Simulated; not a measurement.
# Ru (P6_3/mmc, 2 atoms in the cell): cost and accuracy of phonon frequencies, part 3 of 3

Which level is worth its cost for the vibrations of Ru (P6_3/mmc, 2 atoms in the cell)?

DFT PBEsol, scalar-relativistic, plane waves, PAW; PAW set soft_1 (the session's first sound run).

So far, highest optical mode at the zone centre (no LO-TO term) (cm⁻¹): step 4 (phonons at this level, cutoff 420 eV, level PBEsol, PAW …) 271; step 6 (LDA, PAW; PAW set soft_1, cell volume -1.7 %) 278; step 8 (PBE, PAW; PAW set soft_1, cell volume +3.3 %) 257; step 10 (PBE+D3(BJ), PAW; PAW set soft_1, cell volume +0.9 %) 273.

## (11) Relaxation at the next level, cutoff 500 eV, level r2SCAN, PAW; PAW set soft 1

The meta-GGA r2SCAN uses the kinetic energy density and often gives cells nearer experiment than a GGA. The cell is relaxed at this level first, starting from the base cell; the level goes from PBEsol, PAW; PAW set soft_1 to r2SCAN, PAW; PAW set soft_1, with a cutoff of 500 eV.

This step: DFT r2SCAN, scalar-relativistic, plane waves, PAW; PAW set soft_1.

input.yaml reads:

```yaml
crystal:
  lattice:
    - [2.6904991965, 0.0, 0.0]
    - [-1.3452495983, 2.3300406531, 0.0]
    - [0.0, 0.0, 4.2492957281]
  atoms:
    - { symbol: Ru, position: [0.3333333333, 0.6666666667, 0.25] }
    - { symbol: Ru, position: [0.6666666667, 0.3333333333, 0.75] }
kpoints:
  mp_grid: { grid: [18, 18, 12] }
hamiltonian:
  xc: r2scan
  pseudopotentials: { kind: paw, paw: { folder: soft_1 } }
scf:
  occupations: { method: methfessel_paxton, width: 0.2 }
output:
  forces: true
  stress: true
  eigenvalues: true
relax:
  adjacent_minimum: "off"
  f_tol: 0.001
  max_steps: 60
  cell: { stress_tol: 0.01 }
```

Run with:

```bash
> dft run input.yaml --threads 8 --pin off --max-ram 16384MiB --backend cpu --events-out ev --progress --plain --runs-dir out
```

Numbers of over 12 decimals in the logs are rounded to 6 here.

Log:

```text
[...]
Crystal: 2 atoms, lattice volume = 26.639 Å³
Basis set: ecut = 500 eV, 687 PW (Γ), exchange–correlation on 80×80×128 points (64 copies of the dense FFT grid, shifted against one another)
Bands: 20, of which v1, the nominal top of the filled ones, is band 16 counted from 1 (15 counted from 0)
Symmetry: 24 space group operations
[...]
k-points: 259 of 3888
[...]
k-point 258: bands = [... 12 lower, 20.4745, 20.4745, 22.0890, 22.0890, 24.6237, 24.6237, 32.2023, 32.2023]
--- Relaxed structure (4 steps of the walk, 3 accepted, 1 SCFs on fresh bases) ---
[...]
cell:  # Å, volume = 27.0162 Å³
    - [2.704410, 2.901673714555859e-11, 0]
    - [-1.352205, 2.342087, 0]
    - [0, 0, 4.265292]
  atoms:
    - { symbol: Ru, position: [0.333333, 0.666667, 0.250000] }
    - { symbol: Ru, position: [0.666667, 0.333333, 0.75] }
[key lines of the parts left out:]
SCF converged after 7 iterations
Free energy (F): -11781.486302 eV
Fermi energy:    23.343198 eV
P = ⅓ Tr σ = 0.0022 GPa (0.022 kbar)
```

The job ended after 19 s (8 threads of Arm Neoverse N1, shared host; peak memory 0.53 GiB; 2.4 min of CPU time).

Step by step:

```csv
step,energy less that of the first step (eV),largest force component (eV/Å),pressure (GPa),volume (Å³)
1,0.0000,0.0000,4.92,26.64
2,0.0008,0.0000,-4.83,27.42
3,-0.0056,0.0000,-0.13,27.03
4,-0.0056,0.0000,0.00,27.02
5*,-0.0057,0.0000,0.00,27.02
```

Relaxation steps marked * repeat the geometry before them on a plane-wave basis chosen anew for their cell, so energy and pressure can jump there. Relaxation step 2 was tried and not accepted.

Forces are held to the 24 operations that the run works with; a distortion that breaks them can't arise in this run.

```csv
"conventional cell, symmetrised",before,after,change
a (Å),2.690,2.704,+0.5 %
b (Å),2.690,2.704,+0.5 %
c (Å),4.249,4.265,+0.4 %
volume (Å³/atom),13.32,13.51,+1.4 %
```

The relaxed structure:

```
Ru
1.0
     2.70441    0.00000    0.00000
    -1.35220    2.34209    0.00000
     0.00000    0.00000    4.26529
Ru
2
Direct
  0.33333 0.66667 0.25000
  0.66667 0.33333 0.75000
```

The volume is 13.51 Å³/atom, +1.4 % against the base level.

## (12) Phonons at this level, cutoff 500 eV, level r2SCAN, PAW; PAW set soft 1

Phonons at this level's own cell.

input.yaml, the sections that differ from step 11:

```yaml
crystal:
  lattice:
    - [2.7044095923, 0.0, 0.0]
    - [-1.3522047962, 2.3420874091, 0.0]
    - [0.0, 0.0, 4.265291758]
  atoms:
    - { symbol: Ru, position: [0.3333333333, 0.6666666667, 0.25] }
    - { symbol: Ru, position: [0.6666666667, 0.3333333333, 0.75] }
output:
  eigenvalues: true
phonons:
  method: dfpt
# kpoints, hamiltonian, scf: as in step 11
# relax: removed
```

Log:

```text
[...]
Crystal: 2 atoms, lattice volume = 27.016 Å³
Basis set: ecut = 500 eV, 687 PW (Γ), exchange–correlation on 100×100×160 points (125 copies of the dense FFT grid, shifted against one another)
Bands: 20, of which v1, the nominal top of the filled ones, is band 16 counted from 1 (15 counted from 0)
Symmetry: 24 space group operations
k-points: 1037 of 3888 (irreducible under 2 space group operations, time reversal used)
[...]
k-point 2: bands = [... 12 lower, 20.6731, 21.1441, 21.1441, 22.2634, 22.2634, 23.7421, 24.5888, 24.5888, ... 4 higher]
  k-point 1036: bands = [... 12 lower, 20.2397, 21.0192, 21.6467, 23.5097, 24.8076, 24.9804, 27.3783, 32.8252, ... 4 higher]
[...]
ASR residual: 5.682e-5 → 0.000e0 eV/Å²; symmetrization residual: 9.301e-8 eV/Å²
  ASR residual per site (eV/Å²): 5.68e-5 5.68e-5
  Γ frequencies (cm⁻¹): 0.00 0.00 0.00 204.22 204.22 264.69
[...]
[key lines of the parts left out:]
SCF converged after 9 iterations
Free energy (F): -11781.486303 eV
Fermi energy:    23.343199 eV
```

Run time: 2.3 min. Hardware: 8 threads; peak memory 2.2 GiB; 17 min of CPU time.

Patterns of degenerate modes are one choice out of their space. Modes at Γ:

```
mode  frequency (cm⁻¹)  symmetry
   1               0.0  acoustic
   2               0.0  acoustic
   3               0.0  acoustic
   4             204.2       E2g
   5             204.2       E2g
   6             264.7       B1g
```

The highest optical mode at the zone centre (no LO-TO term) is 264.7 cm⁻¹, -6.5 cm⁻¹ against the base run, at a volume +1.4 % from the base. Acoustic zeros apart, the lowest mode solved is real, 204 cm⁻¹.

## (13) Comparing the runs

Times are for 8 threads of Arm Neoverse N1, shared host. The runs compared:

```csv
no.,level,highest optical mode at the zone centre (no LO-TO term) (cm⁻¹),volume per atom (Å³),lowest optical zone-centre mode (cm⁻¹),time,memory (GiB)
1,"PBEsol, PAW; PAW set soft_1",271.2,13.32,207.5,25 s,1.2
2,"LDA, PAW; PAW set soft_1",277.7,13.09,211.6,25 s,1.2
3,"PBE, PAW; PAW set soft_1",256.6,13.76,197.8,26 s,1.3
4,"PBE+D3(BJ), PAW; PAW set soft_1",273.4,13.44,204.9,25 s,1.2
5,"r2SCAN, PAW; PAW set soft_1",264.7,13.51,204.2,2.3 min,2.2
```

## (14) The ladder

All rungs together, with their cost.

Cost is the CPU time of the rung's last relaxation and its phonon run. Ladder, by row:

```
                          level  volume (Å³/atom)  gap on mesh (eV)  highest optical mode at Γ (cm⁻¹)  lowest solved mode, acoustic zeros apart (cm⁻¹)  highest frequency (cm⁻¹)  zero-point energy (eV/cell)  mean ε∞  core-minutes
    PBEsol, PAW; PAW set soft_1             13.32                 0                             271.2                                            207.5                         –                            –        –           3.5
       LDA, PAW; PAW set soft_1             13.09                 0                             277.7                                            211.6                         –                            –        –           3.9
       PBE, PAW; PAW set soft_1             13.76                 0                             256.6                                            197.8                         –                            –        –           4.2
PBE+D3(BJ), PAW; PAW set soft_1             13.44                 0                             273.4                                            204.9                         –                            –        –           3.6
    r2SCAN, PAW; PAW set soft_1             13.51                 0                             264.7                                            204.2                         –                            –        –          19.4
```

## (15) Outcome

- highest optical mode at the zone centre (no LO-TO term), PBEsol, PAW; PAW set soft_1: 271 cm⁻¹
- highest optical mode at the zone centre (no LO-TO term), LDA, PAW; PAW set soft_1: 278 cm⁻¹
- highest optical mode at the zone centre (no LO-TO term), PBE, PAW; PAW set soft_1: 257 cm⁻¹
- highest optical mode at the zone centre (no LO-TO term), PBE+D3(BJ), PAW; PAW set soft_1: 273 cm⁻¹
- highest optical mode at the zone centre (no LO-TO term), r2SCAN, PAW; PAW set soft_1: 265 cm⁻¹

No cheaper rung comes within 2 % of the dearest one (r2SCAN, PAW; PAW set soft_1, 265 cm⁻¹) in this frequency. Cost alone does not say which rung is right; that takes a measurement or a higher method. Across the rungs the highest optical mode at the zone centre (no LO-TO term) spans 257 cm⁻¹ (PBE, PAW; PAW set soft_1) to 278 cm⁻¹ (LDA, PAW; PAW set soft_1), a spread of 7.8 % of the base value, while the cell spans 13.09 (LDA, PAW; PAW set soft_1) to 13.76 Å³/atom (PBE, PAW; PAW set soft_1). The phonon runs cost from 2.7 min (LDA, PAW; PAW set soft_1) to 17 min (r2SCAN, PAW; PAW set soft_1) of CPU time. The lowest optical mode at Γ spans 198 cm⁻¹ (PBE, PAW; PAW set soft_1) to 212 cm⁻¹ (LDA, PAW; PAW set soft_1). With no gap, or one that is small against the smearing, the frequencies hang on the k mesh and the smearing, most of all near Kohn anomalies. The PAW files were made for PBE and serve the other functionals too. In the phonons the program treats the change of the C6 weights of the dispersion term with coordination only in part. These are harmonic frequencies at zero temperature: anharmonic shifts, linewidths and thermal expansion are left out.

[Logs are printed without paths, hosts, clocks, repeated set-up lines and the standing remarks that a program may print on its own settings, such as how far it seeks lower states.]

[Hosts, paths, dates, database ids (printed as entryN), source tags and the programs' standing remarks are cut or masked in the printed files.]
